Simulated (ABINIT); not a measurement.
# A GW chain in ABINIT: BN (R3m)

How does a plane-wave GW calculation on BN (R3m) run from the first input to the gap?

Program: ABINIT 10.8.3. Level of theory: LDA and many-body steps on it, plane waves. Results are calculated unless marked as measured.

## 1. Set-up

Symmetry: R3m, No. 160, trigonal system. The conventional cell has a = 2.502 Å, b = 2.502 Å, c = 10.119 Å, α = 90.00°, β = 90.00°, γ = 120.00°. Nearest to B lie 3 N at 1.44 Å. Nearest to N lie 3 B at 1.44 Å. Farther neighbours and most contacts between anions are not listed.

Structure file:

```cif
data_structure
_symmetry_space_group_name_H-M 'R3m:H'
_symmetry_Int_Tables_number 160
_cell_length_a 2.5022
_cell_length_b 2.5022
_cell_length_c 10.1188
_cell_angle_alpha 90.000
_cell_angle_beta 90.000
_cell_angle_gamma 120.000
_cell_volume 54.87
loop_
_atom_site_label
_atom_site_type_symbol
_atom_site_symmetry_multiplicity
_atom_site_Wyckoff_symbol
_atom_site_fract_x
_atom_site_fract_y
_atom_site_fract_z
_atom_site_occupancy
B1 B 3 a 0.00000 0.00000 0.00033 1
N1 N 3 a 0.66667 0.33333 0.00057 1
```

The cell and positions are those that the Materials Project relaxed with its own functionals (PBE, PBE+U or r2SCAN), kept fixed. This is not the form that BN usually takes at ambient conditions.

## 2. Ground state

This step: ABINIT 10.8.3; DFT, LDA, plane waves, norm-conserving pseudopotentials.

The ground-state density comes first.

File run.abi:

```
acell 3*1.0 Angstrom
rprim 
  1.251121783212 0.722335498301 3.372934403305
  -1.251121783212 0.722335498301 3.372934403305
  -0.000000000000 -1.444670996678 3.372934403289
ntypat 2
znucl 5 7
natom 2
typat 1 2
xred 
  0.999671200000 0.999671200000 0.999671200000
  0.332761800000 0.332761800000 0.332761800000
pp_dirpath "pseudos"
pseudos "B.upf, N.upf"
ecut 36
ngkpt 10 10 10
nshiftk 1
shiftk 0 0 0
kptopt 1
chksymbreak 0
nband 9
occopt 1
tolvrs 1e-10
nstep 60
prtwf 0
optforces 0
optstress 0
indata_prefix "in"
outdata_prefix "out"
tmpdata_prefix "tmp"
```

Run with:

```
$ OMP_NUM_THREADS=1 mpirun -n 4 abinit run.abi > log
```

Numbers of over 12 decimals in the logs are rounded to 6 here.

The log of the run:

```text
.Version 10.8.3 of ABINIT. v10.8.2 released Aug 2026.

 Symmetries : space group R3 m (#160); Bravais hR (rhombohedral)
================================================================================
 Values of the parameters that define the memory need of the present run
     intxc =       0    ionmov =       0      iscf =       7    lmnmax =       4
     lnmax =       4     mgfft =      40  mpssoang =       2    mqgrid =    3001
     natom =       2  nloc_mem =       1    nspden =       1   nspinor =       1
    nsppol =       1      nsym =       6    n1xccc =    2501    ntypat =       2
    occopt =       1   xclevel =       1
-    mband =           9        mffmem =           1         mkmem =          29
       mpw =        1291          nfft =       64000          nkpt =         116
================================================================================
  Rough estimation (10% accuracy) of disk space for files :
================================================================================

--------------------------------------------------------------------------------
------------- Echo of variables that govern the present computation ------------
--------------------------------------------------------------------------------
 -outvars: echo values of preprocessed input variables --------
            acell      1.8897261259E+00  1.8897261259E+00  1.8897261259E+00 Bohr

      chksymbreak           0
             ecut      3.60000000E+01 Hartree
-          fftalg         312

              ixc       -1012
              kpt      0.00000000E+00  0.00000000E+00  0.00000000E+00
                       1.00000000E-01  0.00000000E+00  0.00000000E+00
                       2.00000000E-01  0.00000000E+00  0.00000000E+00
                       3.00000000E-01  0.00000000E+00  0.00000000E+00
                       4.00000000E-01  0.00000000E+00  0.00000000E+00
                       5.00000000E-01  0.00000000E+00  0.00000000E+00
                       1.00000000E-01  1.00000000E-01  0.00000000E+00
                       2.00000000E-01  1.00000000E-01  0.00000000E+00
                       3.00000000E-01  1.00000000E-01  0.00000000E+00
   [... 39 further rows ...]
                       3.00000000E-01  3.00000000E-01  1.00000000E-01
                       4.00000000E-01  3.00000000E-01  1.00000000E-01
                       outvar_i_n : Printing only first  50 k-points.
         kptrlatt       10    0    0      0   10    0      0    0   10
          kptrlen      4.72855504E+01
P           mkmem          29
            natom           2
            nband           9
            ngfft          40      40      40
             nkpt         116
            nstep          60
             nsym           6
           ntypat           2
              occ      2.000000  2.000000  2.000000  2.000000  0.000000  0.000000
[...]
optforces           0
        optstress           0
            prtwf           0
            rprim      1.2511217832E+00  7.2233549830E-01  3.3729344033E+00
[...]
spgroup         160

           tolvrs      1.00000000E-10

             xred      9.9967120000E-01  9.9967120000E-01  9.9967120000E-01
[...]
znucl        5.00000    7.00000

================================================================================

 chkinp: Checking input parameters for consistency.

================================================================================
== DATASET  1 ==================================================================
-   mpi_nproc: 4, omp_nthreads: 1 (-1 if OMP is not activated)

--- !DatasetInfo
iteration_state: {dtset: 1, }
dimensions: {natom: 2, nkpt: 116, mband: 9, nsppol: 1, nspinor: 1, nspden: 1, mpw: 1291, }
cutoff_energies: {ecut:  36.0, pawecutdg:  -1.0, }
electrons: {nelect:   8.00000000E+00, charge:   0.00000000E+00, occopt:   1.00000000E+00, tsmear:   1.00000000E-02, }

 Real(R)+Recip(G) space primitive vectors, cartesian coordinates (Bohr,Bohr^-1):
 R(1)=  2.3642775  1.3650163  6.3739223  G(1)=  0.2114811  0.1220987  0.0522964
 R(2)= -2.3642775  1.3650163  6.3739223  G(2)= -0.2114811  0.1220987  0.0522964
 R(3)=  0.0000000 -2.7300325  6.3739223  G(3)=  0.0000000 -0.2441973  0.0522964
 Unit cell volume ucvol=  1.2342249E+02 bohr^3
 Angles (23,13,12)=  3.98719868E+01  3.98719868E+01  3.98719868E+01 degrees

 getcut: wavevector=  0.0000  0.0000  0.0000  ngfft=  40  40  40
         ecut(hartree)=     36.000   => boxcut(ratio)=   2.13691

--- Pseudopotential description ------------------------------------------------
- B Generated using ONCVPSP code by D. R. Hamann
-  5.00000   3.00000  180309                  znucl, zion, pspdat
12 -1012 1 -1 1498                            pspcod,pspxc,lmax,lloc,mmax
     nproj     2     2
  pspatm : epsatm=    3.19369156
         --- l  ekb(1:nproj) -->
[...]
pspatm: atomic psp has been read  and splines computed

- N Generated using ONCVPSP code by D. R. Hamann
-  7.00000   5.00000  180309                  znucl, zion, pspdat
12 -1012 1 -1 1058                            pspcod,pspxc,lmax,lloc,mmax
     nproj     2     2
  pspatm : epsatm=    5.30777321
         --- l  ekb(1:nproj) -->
[...]
1   -4.361519   -1.032581
 pspatm: atomic psp has been read  and splines computed

   6.80117181E+01                                ecore*ucvol(ha*bohr**3)
--------------------------------------------------------------------------------

_setup2: Arith. and geom. avg. npw (full set) are    1273.247    1273.230

================================================================================

--- !BeginCycle
iteration_state: {dtset: 1, }
solver: {iscf: 7, nstep: 60, nline: 4, wfoptalg: 0, }
tolerances: {tolvrs: 1.00E-10, }

     iter   Etot(hartree)      deltaE(h)  residm     vres2
 ETOT  1  -13.332043912914    -1.333E+01 1.323E-01 8.443E+02
 ETOT  2  -13.360047932718    -2.800E-02 3.324E-02 3.500E+02
 ETOT  3  -13.418863400389    -5.882E-02 7.881E-03 2.311E+01
 ETOT  4  -13.420936556191    -2.073E-03 4.502E-03 2.620E-01
 ETOT  5  -13.420942405641    -5.849E-06 1.564E-03 2.212E-03
 ETOT  6  -13.420942471640    -6.600E-08 1.464E-03 6.802E-05
 ETOT  7  -13.420942478147    -6.507E-09 6.984E-04 1.173E-06
 ETOT  8  -13.420942478245    -9.772E-11 6.105E-04 2.918E-08
 ETOT  9  -13.420942478247    -1.602E-12 2.895E-04 1.366E-10
 ETOT 10  -13.420942478247    -2.505E-13 2.296E-04 3.160E-12

 At SCF step   10       vres2   =  3.16E-12 < tolvrs=  1.00E-10 =>converged.

--- !ResultsGS
iteration_state: {dtset: 1, }
comment   : Summary of ground state results
lattice_vectors:
- [  2.3642775,   1.3650163,   6.3739223, ]
- [ -2.3642775,   1.3650163,   6.3739223, ]
- [ -0.0000000,  -2.7300325,   6.3739223, ]
lattice_lengths: [   6.93397,    6.93397,    6.93397, ]
lattice_angles: [ 39.872,  39.872,  39.872, ] # degrees, (23, 13, 12)
lattice_volume:   1.2342249E+02
convergence: {deltae: -2.505E-13, res2:  3.160E-12, residm:  2.296E-04, diffor:  0.000E+00, }
etotal    :  -1.34209425E+01
entropy   :   0.00000000E+00
fermie    :   8.94291685E-02
cartesian_stress_tensor: null
pressure_GPa: null
xred      :
- [  9.9967E-01,   9.9967E-01,   9.9967E-01,  B]
- [  3.3276E-01,   3.3276E-01,   3.3276E-01,  N]
cartesian_forces: null
force_length_stats: {min: null, max: null, mean: null, }

 Integrated electronic density in atomic spheres:
 ------------------------------------------------
 Atom  Sphere_radius  Integrated_density
    1        2.00000          3.50594453
    2        2.00000          5.73893313
================================================================================

 ----iterations are completed or convergence reached----

 Mean square residual over all n,k,spin=   10.701E-07; max=  22.957E-05
 reduced coordinates (array xred) for    2 atoms
       0.999671200000      0.999671200000      0.999671200000
       0.332761800000      0.332761800000      0.332761800000
 rms dE/dt=  0.0000E+00; max dE/dt=  0.0000E+00; dE/dt below (all hartree)
    1       0.000000000000      0.000000000000      0.000000000000
    2       0.000000000000      0.000000000000      0.000000000000

 cartesian coordinates (angstrom) at end:
    1      0.000000    -7.598e-11    10.115476
    2      0.000000    -2.529e-11     3.367151
 length scales=  1.889726125908  1.889726125908  1.889726125908 bohr
              =  1.000000000000  1.000000000000  1.000000000000 angstroms
 prteigrs : about to open file out_EIG
 Fermi (or HOMO) energy (hartree) =   0.08943   Average Vxc (hartree)=  -0.38562
 Eigenvalues (hartree) for nkpt= 116  k points:
 kpt#   1, nband=  9, wtk=  0.00100, kpt=  0.0000  0.0000  0.0000 (reduced coord)
  -0.55710   -0.06641    0.04027    0.04027    0.26749    0.51694    0.51694    0.56392
   0.63331
 prteigrs : prtvol=0 or 1, do not print more k-points.

--- !EnergyTerms
iteration_state     : {dtset: 1, }
comment             : Components of total free energy in Hartree
kinetic             :  9.39425172664211E+00
hartree             :  4.18621883191712E+00
xc                  : -4.30319468798845E+00
Ewald energy        : -9.01038243183215E+00
psp_core            :  5.51048030818196E-01
local_psp           : -1.30702890511548E+01
non_local_psp       : -1.16859489664887E+00
total_energy        : -1.34209424782469E+01
total_energy_eV     : -3.65202449560670E+02
band_energy         : -1.36842532915051E+00

== END DATASET(S) ==============================================================
================================================================================

 -outvars: echo values of variables after computation  --------
           etotal     -1.3420942478E+01
            nband           9
             nkpt         116
          spgroup         160
 [... the other variables as echoed above ...]

 Calculation completed.
```

The job ended after 15 s (4 MPI ranks of Arm Neoverse V2, shared host; peak memory 0.29 GiB; 60 s of CPU time).

Numbers from this step:

* total energy: -365.2024 eV
* gap: 4.093 eV
* k of the valence top: -0.3, 0.3, 0
* k of the conduction bottom: 0.5, 0.5, 0
* least direct gap: 4.781 eV

The gap is indirect, with the least direct gap 0.69 eV higher.

(Part 1 of 3 ends here.)

[Paths, hosts, dates, memory and timing lines, banners, echoed tables and standing remarks are left out of the program output.]

[Logs are printed without paths, hosts, clocks, repeated set-up lines and the standing remarks that a program may print on its own settings, such as how far it seeks lower states.]

[Runs of the session that timed out or met a known fault of the program may be left out.]

[Hosts, paths, dates, database ids (printed as entryN), source tags and the programs' standing remarks are cut or masked in the printed files.]

[G0W0 gaps are taken among the corrected bands and points alone; a level outside them can change the order at an edge.]

[Where the unnamed code stands beside ABINIT at settings called matched, ABINIT's density can come from a denser mesh and the files from another edition; pairs whose starting gaps differed by over 0.03 eV were left out, so agreement reads better than it is.]
